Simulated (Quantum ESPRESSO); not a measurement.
# Magnetic state of MnAs from several starts, part 2 of 2

Aim: find out which collinear order of MnAs costs least.

Quantum ESPRESSO 7.5; PBE; plane waves with GBRV 1.5 PBE potentials, no spin-orbit coupling.

So far, absolute magnetization (μB): step 2 (run 1 (ferro ++)) 7.07; step 3 (antiferromagnetic, Kohn–Sham states 28, start moments [3.5 …) 6.63.

The database entry behind the starting cell differs from later determinations by our own check (0.1 to 0.3 % short, probably kX units), so it need not match the best structure at ambient conditions.

## Step 5: Run 4, typed as antiferro q=(0,1/2,0) +−+−

The cell is doubled to 8 atoms to hold this order.

File pw.in:

```
&CONTROL
  calculation = 'scf'
  prefix = 'pwscf'
  outdir = './tmp'
  pseudo_dir = './pseudo'
  disk_io = 'nowf'
/
&SYSTEM
  ibrav = 0
  celldm(1) = 8
  nat = 8
  ntyp = 3
  ecutwfc = 40
  ecutrho = 280
  nbnd = 52
  occupations = 'smearing'
  smearing = 'fd'
  degauss = 0.00367493
  nspin = 2
  starting_magnetization(1) = 0.2333
  starting_magnetization(2) = -0.2333
  starting_magnetization(3) = 0
/
&ELECTRONS
  conv_thr = 1.6d-08
  electron_maxstep = 150
  mixing_beta = 0.3
/
ATOMIC_SPECIES
Mn1    54.9380 mn_pbe_v1.5.uspp.F.UPF
Mn2    54.9380 mn_pbe_v1.5.uspp.F.UPF
As     74.9216 as_pbe_v1.uspp.F.UPF
CELL_PARAMETERS alat
   0.8763604902952    0.0000000000000    0.0000000000000
  -0.8763604902952    1.5179008949182    0.0000000000000
   0.0000000000000    0.0000000000000    1.3443039219057
ATOMIC_POSITIONS crystal
Mn1     0.0000000000    0.0000000000    0.0000000000
Mn2     0.0000000000    0.5000000000    0.0000000000
Mn1     0.0000000000    0.0000000000    0.5000000000
Mn2     0.0000000000    0.5000000000    0.5000000000
As      0.3333333333    0.3333333334    0.2500000000
As      0.3333333333    0.8333333333    0.2500000000
As      0.6666666667    0.1666666666    0.7500000000
As      0.6666666667    0.6666666666    0.7500000000
K_POINTS automatic
8 4 8 0 0 0
```

The run is started by

```
$ OMP_NUM_THREADS=1 mpirun -n 2 pw.x -nk 2 -in pw.in > pw.out
```

The program printed:

```text
     [... lines left out ...]
Program PWSCF v.7.5 starts
     [... lines left out ...]
     number of atoms/cell      =            8
     [... lines left out ...]
     number of electrons       =        80.00
     number of Kohn-Sham states=           52
     kinetic-energy cutoff     =      40.0000  Ry
     charge density cutoff     =     280.0000  Ry
     scf convergence threshold =      1.6E-08
     [... lines left out ...]
      8 Sym. Ops., with inversion, found ( 4 have fractional translation)
     [... lines left out ...]
     number of k points=    65  Fermi-Dirac smearing, width (Ry)=  0.0037
     [... lines left out ...]
     iteration # 13     ecut=    40.00 Ry     beta= 0.30
     [... lines left out ...]
     Magnetic moment per site  (integrated on atomic sphere of radius R)
     atom   1 (R=0.251)  charge= 13.3611  magn=  3.0198
     atom   2 (R=0.251)  charge= 13.3613  magn= -3.0201
     atom   3 (R=0.251)  charge= 13.3611  magn=  3.0198
     atom   4 (R=0.251)  charge= 13.3613  magn= -3.0201
     atom   5 (R=0.251)  charge=  2.9928  magn=  0.0240
     atom   6 (R=0.251)  charge=  2.9926  magn= -0.0240
     atom   7 (R=0.251)  charge=  2.9926  magn= -0.0240
     atom   8 (R=0.251)  charge=  2.9928  magn=  0.0240
     [... lines left out ...]
     the Fermi energy is    11.1179 ev
!    total energy              =   -1006.03017891 Ry
     estimated scf accuracy    <          9.1E-09 Ry
     smearing contrib. (-TS)   =      -0.00330950 Ry
     [... lines left out ...]
     total magnetization       =    -0.00 Bohr mag/cell
     absolute magnetization    =    13.26 Bohr mag/cell
     convergence has been achieved in  13 iterations
```

The job ended after 12 min (2 MPI ranks of Arm Neoverse N1, shared host; peak memory 0.83 GiB).

This step gave:

- smearing term TS: 0.04503 eV
- magnetization: 0 μB
- absolute magnetization: 13.26 μB
- final state: antiferromagnetic
- largest moment: 3.020 μB

## Step 6: Run 5 (no spin polarisation)

File pw.in:

```
&CONTROL
  calculation = 'scf'
  prefix = 'pwscf'
  outdir = './tmp'
  pseudo_dir = './pseudo'
  disk_io = 'nowf'
/
&SYSTEM
  ibrav = 0
  celldm(1) = 8
  nat = 4
  ntyp = 2
  ecutwfc = 40
  ecutrho = 280
  nbnd = 28
  occupations = 'smearing'
  smearing = 'fd'
  degauss = 0.00367493
/
&ELECTRONS
  conv_thr = 8d-09
  electron_maxstep = 150
  mixing_beta = 0.3
/
ATOMIC_SPECIES
Mn     54.9380 mn_pbe_v1.5.uspp.F.UPF
As     74.9216 as_pbe_v1.uspp.F.UPF
CELL_PARAMETERS alat
   0.8763604902952    0.0000000000000    0.0000000000000
  -0.4381802451476    0.7589504474591    0.0000000000000
   0.0000000000000    0.0000000000000    1.3443039219057
ATOMIC_POSITIONS crystal
Mn      0.0000000000    0.0000000000    0.0000000000
Mn      0.0000000000    0.0000000000    0.5000000000
As      0.3333333333    0.6666666667    0.2500000000
As      0.6666666667    0.3333333333    0.7500000000
K_POINTS automatic
8 8 8 0 0 0
```

The program printed:

```text
     [... lines left out ...]
Program PWSCF v.7.5 starts
     [... lines left out ...]
     number of atoms/cell      =            4
     [... lines left out ...]
     number of electrons       =        40.00
     number of Kohn-Sham states=           28
     kinetic-energy cutoff     =      40.0000  Ry
     charge density cutoff     =     280.0000  Ry
     scf convergence threshold =      8.0E-09
     [... lines left out ...]
     24 Sym. Ops., with inversion, found (12 have fractional translation)
     [... lines left out ...]
     number of k points=    50  Fermi-Dirac smearing, width (Ry)=  0.0037
     [... lines left out ...]
     iteration # 12     ecut=    40.00 Ry     beta= 0.30
     [... lines left out ...]
     the Fermi energy is    10.7530 ev
!    total energy              =    -502.90512057 Ry
     estimated scf accuracy    <          4.5E-10 Ry
     smearing contrib. (-TS)   =      -0.00667825 Ry
     [... lines left out ...]
     convergence has been achieved in  12 iterations
```

Elapsed: 61 s, on 2 MPI ranks; peak memory 0.27 GiB.

Numbers from this step:

```yaml
smearing_term_ts: 0.09086 eV
final_state: non-magnetic (no spin polarisation)
```

## Step 7: A faulty input

One input was spoiled on purpose, to see how the program answers.

File pw.in:

```
&CONTROL
  calculation = 'scf'
  prefix = 'pwscf'
  outdir = './tmp'
  pseudo_dir = './pseudo'
  disk_io = 'nowf'
/
&SYSTEM
  ibrav = 0
  nat = 4
  ntyp = 2
  ecutwfc = 40
  ecutrho = 280
  nbnd = 32
  occupations = 'smearing'
  smearing = 'fd'
  degaus = 0.00367493
  nspin = 2
  starting_magnetization(1) = 0.2333
  starting_magnetization(2) = 0
/
&ELECTRONS
  conv_thr = 8d-09
  electron_maxstep = 50
  mixing_beta = 0.3
/
ATOMIC_SPECIES
Mn     54.9380 mn_pbe_v1.5.uspp.F.UPF
As     74.9216 as_pbe_v1.uspp.F.UPF
CELL_PARAMETERS angstrom
   3.7100000000    0.0000000000    0.0000000000
  -1.8550000000    3.2129542480    0.0000000000
   0.0000000000    0.0000000000    5.6910000000
ATOMIC_POSITIONS crystal
Mn      0.0000000000    0.0000000000    0.0000000000
Mn      0.0000000000    0.0000000000    0.5000000000
As      0.3333333333    0.6666666667    0.2500000000
As      0.6666666667    0.3333333333    0.7500000000
K_POINTS automatic
8 8 8 0 0 0
```

The program printed:

```text
     [... lines left out ...]
Program PWSCF v.7.5 starts
     Error in routine  read_namelists (1):
      bad line in namelist &system: "  degaus = 0.00367493" (error could be in the previous line)
 %%%%%%%%%%%%%%%%%%%%%%%%%%%%%%%%%%%%%%%%%%%%%%%%%%%%%%%%%%%%%%%%%%%%%%%%%%%%%%
     stopping ...
```

Wall time 0.78 s (2 MPI ranks); peak memory 0.05 GiB.

The program refused the input before any cycle.

The program's message: “read_namelists (1): bad line in namelist &system: " degaus = 0.00367493" (error could be in the previous line)”

A key was misspelt on purpose.

## Step 8: Energies of the orders

An order is kept where moments of 0.15 μB or more survive with the typed signs; meshes match where a doubled cell samples the same k points as the first cell.

Orders:

```tsv
start	final state	typed order kept	energy over the lowest (meV a seeded atom)	largest site moment (μB)	net moment (μB a cell of the first run)	mesh matched	CPU time (s)
ferro ++	ferromagnetic	yes	0	3.167	6.278	yes	261.7
antiferro +-	antiferromagnetic	yes	73.38	3.03	0	yes	293.2
antiferro q=(0,0,1/2) +-+-	antiferromagnetic	yes	15.44	3.096	0	yes	808
antiferro q=(0,1/2,0) +-+-	antiferromagnetic	yes	70.85	3.02	0	yes	1333
no spin polarisation	non-magnetic	-	819	0	0	yes	121.9
```

## Step 9: The lowest state again, with its states saved

File pw.in:

```
&CONTROL
  calculation = 'scf'
  prefix = 'pwscf'
  outdir = './tmp'
  pseudo_dir = './pseudo'
  disk_io = 'low'
/
&SYSTEM
  ibrav = 0
  celldm(1) = 8
  nat = 4
  ntyp = 2
  ecutwfc = 40
  ecutrho = 280
  nbnd = 36
  occupations = 'smearing'
  smearing = 'fd'
  degauss = 0.00367493
  nspin = 2
  starting_magnetization(1) = 0.2333
  starting_magnetization(2) = 0
/
&ELECTRONS
  conv_thr = 8d-09
  electron_maxstep = 150
  mixing_beta = 0.3
/
ATOMIC_SPECIES
Mn     54.9380 mn_pbe_v1.5.uspp.F.UPF
As     74.9216 as_pbe_v1.uspp.F.UPF
CELL_PARAMETERS alat
   0.8763604902952    0.0000000000000    0.0000000000000
  -0.4381802451476    0.7589504474591    0.0000000000000
   0.0000000000000    0.0000000000000    1.3443039219057
ATOMIC_POSITIONS crystal
Mn      0.0000000000    0.0000000000    0.0000000000
Mn      0.0000000000    0.0000000000    0.5000000000
As      0.3333333333    0.6666666667    0.2500000000
As      0.6666666667    0.3333333333    0.7500000000
K_POINTS automatic
8 8 8 0 0 0
```

The program printed:

```text
     [... lines left out ...]
Program PWSCF v.7.5 starts
     [... lines left out ...]
     number of atoms/cell      =            4
     [... lines left out ...]
     number of electrons       =        40.00
     number of Kohn-Sham states=           36
     kinetic-energy cutoff     =      40.0000  Ry
     charge density cutoff     =     280.0000  Ry
     scf convergence threshold =      8.0E-09
     [... lines left out ...]
     24 Sym. Ops., with inversion, found (12 have fractional translation)
     [... lines left out ...]
     number of k points=    50  Fermi-Dirac smearing, width (Ry)=  0.0037
     [... lines left out ...]
     iteration # 12     ecut=    40.00 Ry     beta= 0.30
     [... lines left out ...]
     Magnetic moment per site  (integrated on atomic sphere of radius R)
     atom   1 (R=0.251)  charge= 13.3562  magn=  3.1675
     atom   2 (R=0.251)  charge= 13.3562  magn=  3.1675
     atom   3 (R=0.251)  charge=  2.9982  magn= -0.1307
     atom   4 (R=0.251)  charge=  2.9982  magn= -0.1307
     [... lines left out ...]
     the Fermi energy is    11.2766 ev
!    total energy              =    -503.02550483 Ry
     estimated scf accuracy    <          4.4E-09 Ry
     smearing contrib. (-TS)   =      -0.00168930 Ry
     [... lines left out ...]
     total magnetization       =     6.28 Bohr mag/cell
     absolute magnetization    =     7.07 Bohr mag/cell
     convergence has been achieved in  12 iterations
```

It took 2.2 min on 2 MPI ranks; peak memory 0.35 GiB.

Numbers from this step:

```
smearing term TS       : 0.02298 eV
magnetization          : 6.278 μB
absolute magnetization : 7.073 μB
final state            : ferromagnetic
largest moment         : 3.167 μB
```

## Step 10: Another way to count moments

projwfc.x projects the saved states on orthogonalised atomic orbitals of the pseudopotential files.

The program printed:

```text
[banner, memory and clock lines left out]
Program PROJWFC v.7.5 starts

     [... lines left out ...]
     IMPORTANT: XC functional enforced from input :
     Exchange-correlation= PBE
                           (   1   4   3   4   0   0   0)
     Any further DFT definition will be discarded
     Please, verify this is what you really want

     G-vector sticks info

     Check: negative core charge=   -0.000025

     Gaussian broadening (read from input): ngauss,degauss=   0    0.010000

     Calling projwave ....

  Problem Sizes
  natomwfc =           34
  nbnd     =           36
  nkstot   =          100
  npwx     =         1972
  nkb      =           72

     Atomic states used for projection
     (read from pseudopotential files):

     state #   1: atom   1 (Mn ), wfc  1 (l=0 m= 1)
     state #   2: atom   1 (Mn ), wfc  2 (l=1 m= 1)
     state #   3: atom   1 (Mn ), wfc  2 (l=1 m= 2)
     state #   4: atom   1 (Mn ), wfc  2 (l=1 m= 3)
     state #   5: atom   1 (Mn ), wfc  3 (l=0 m= 1)
     state #   6: atom   1 (Mn ), wfc  4 (l=2 m= 1)
     state #   7: atom   1 (Mn ), wfc  4 (l=2 m= 2)
     state #   8: atom   1 (Mn ), wfc  4 (l=2 m= 3)
     state #   9: atom   1 (Mn ), wfc  4 (l=2 m= 4)
     state #  10: atom   1 (Mn ), wfc  4 (l=2 m= 5)
     state #  11: atom   1 (Mn ), wfc  5 (l=1 m= 1)
     state #  12: atom   1 (Mn ), wfc  5 (l=1 m= 2)
     state #  13: atom   1 (Mn ), wfc  5 (l=1 m= 3)
     state #  14: atom   2 (Mn ), wfc  1 (l=0 m= 1)
     state #  15: atom   2 (Mn ), wfc  2 (l=1 m= 1)
     state #  16: atom   2 (Mn ), wfc  2 (l=1 m= 2)
     state #  17: atom   2 (Mn ), wfc  2 (l=1 m= 3)
     state #  18: atom   2 (Mn ), wfc  3 (l=0 m= 1)
     state #  19: atom   2 (Mn ), wfc  4 (l=2 m= 1)
     state #  20: atom   2 (Mn ), wfc  4 (l=2 m= 2)
     state #  21: atom   2 (Mn ), wfc  4 (l=2 m= 3)
     state #  22: atom   2 (Mn ), wfc  4 (l=2 m= 4)
     state #  23: atom   2 (Mn ), wfc  4 (l=2 m= 5)
     state #  24: atom   2 (Mn ), wfc  5 (l=1 m= 1)
     state #  25: atom   2 (Mn ), wfc  5 (l=1 m= 2)
     state #  26: atom   2 (Mn ), wfc  5 (l=1 m= 3)
     state #  27: atom   3 (As ), wfc  1 (l=0 m= 1)
     state #  28: atom   3 (As ), wfc  2 (l=1 m= 1)
     state #  29: atom   3 (As ), wfc  2 (l=1 m= 2)
     state #  30: atom   3 (As ), wfc  2 (l=1 m= 3)
     state #  31: atom   4 (As ), wfc  1 (l=0 m= 1)
     state #  32: atom   4 (As ), wfc  2 (l=1 m= 1)
     state #  33: atom   4 (As ), wfc  2 (l=1 m= 2)
     state #  34: atom   4 (As ), wfc  2 (l=1 m= 3)

 [... projections of the bands left out ...]

Lowdin Charges:

     Atom #   1: total charge =  15.4487, s =  2.4433, p =  7.3247, d =  5.6807,
                 spin up      =   9.4344, s =  1.2488,
                 spin up      =   9.4344, p =  3.6782, pz=  1.2320, px=  1.2231, py=  1.2231,
                 spin up      =   9.4344, d =  4.5075, dz2=  0.9440, dxz=  0.8609, dyz=  0.8609, dx2-y2=  0.9209, dxy=  0.9209,
                 spin down    =   6.0143, s =  1.1946,
                 spin down    =   6.0143, p =  3.6465, pz=  1.2363, px=  1.2051, py=  1.2051,
                 spin down    =   6.0143, d =  1.1732, dz2=  0.3178, dxz=  0.2384, dyz=  0.2384, dx2-y2=  0.1893, dxy=  0.1893,
                 polarization =   3.4201, s =  0.0542, p =  0.0316, d =  3.3343,
     Atom #   2: total charge =  15.4487, s =  2.4433, p =  7.3247, d =  5.6807,
                 spin up      =   9.4344, s =  1.2488,
                 spin up      =   9.4344, p =  3.6782, pz=  1.2320, px=  1.2231, py=  1.2231,
                 spin up      =   9.4344, d =  4.5075, dz2=  0.9440, dxz=  0.8609, dyz=  0.8609, dx2-y2=  0.9209, dxy=  0.9209,
                 spin down    =   6.0143, s =  1.1946,
                 spin down    =   6.0143, p =  3.6465, pz=  1.2363, px=  1.2051, py=  1.2051,
                 spin down    =   6.0143, d =  1.1732, dz2=  0.3178, dxz=  0.2384, dyz=  0.2384, dx2-y2=  0.1893, dxy=  0.1893,
                 polarization =   3.4201, s =  0.0542, p =  0.0316, d =  3.3343,
     Atom #   3: total charge =   4.4940, s =  1.3380, p =  3.1560, d =  0.0000,
                 spin up      =   2.1116, s =  0.6768,
                 spin up      =   2.1116, p =  1.4347, pz=  0.4779, px=  0.4784, py=  0.4784,
                 spin up      =   2.1116, d =  0.0000, dz2=  0.0000, dxz=  0.0000, dyz=  0.0000, dx2-y2=  0.0000, dxy=  0.0000,
                 spin down    =   2.3824, s =  0.6612,
                 spin down    =   2.3824, p =  1.7212, pz=  0.5764, px=  0.5724, py=  0.5724,
                 spin down    =   2.3824, d =  0.0000, dz2=  0.0000, dxz=  0.0000, dyz=  0.0000, dx2-y2=  0.0000, dxy=  0.0000,
                 polarization =  -0.2709, s =  0.0156, p = -0.2865, d =  0.0000,
     Atom #   4: total charge =   4.4940, s =  1.3380, p =  3.1560, d =  0.0000,
                 spin up      =   2.1116, s =  0.6768,
                 spin up      =   2.1116, p =  1.4347, pz=  0.4779, px=  0.4784, py=  0.4784,
                 spin up      =   2.1116, d =  0.0000, dz2=  0.0000, dxz=  0.0000, dyz=  0.0000, dx2-y2=  0.0000, dxy=  0.0000,
                 spin down    =   2.3824, s =  0.6612,
                 spin down    =   2.3824, p =  1.7212, pz=  0.5764, px=  0.5724, py=  0.5724,
                 spin down    =   2.3824, d =  0.0000, dz2=  0.0000, dxz=  0.0000, dyz=  0.0000, dx2-y2=  0.0000, dxy=  0.0000,
                 polarization =  -0.2709, s =  0.0156, p = -0.2865, d =  0.0000,
     Spilling Parameter:   0.0029
```

Elapsed: 3.8 s, on 2 MPI ranks; peak memory 0.12 GiB; 8.7 s of CPU time.

```tsv
atom	moment in the sphere (μB)	Löwdin moment (μB)	Löwdin charge (e)
Mn1	3.167	3.420	15.449
Mn2	3.167	3.420	15.449
As3	-0.131	-0.271	4.494
As4	-0.131	-0.271	4.494
```

## Step 11: What came out

```json
{"lowest state found": "ferromagnetic (from ferro ++)", "largest site moment": "3.17 μB", "next state with moments": "antiferromagnetic, 15.4 meV a seeded atom higher", "state without moments": "819 meV a seeded atom higher"}
```

**Reading.** Forming the moments gains more than four times the spread of the orders, as local moments do. The largest moment reads 3.17 μB in the sphere and 3.42 μB by Löwdin projection; a site moment hangs on how space is shared out. Only these 5 starts were compared; other wavevectors, canted and longer-period orders were not.

[Logs and program files are shortened in this print: banners, set-up blocks, solver, clock and traceback lines can be left out without a mark of their own.]

[Logs are printed without paths, hosts, clocks, repeated set-up lines and the standing remarks that a program may print on its own settings, such as how far it seeks lower states.]

[Hosts, paths, dates, database ids (printed as entryN), source tags and the programs' standing remarks are cut or masked in the printed files.]

[Where a cell is said to come from a database of computed structures, the database is the Materials Project.]
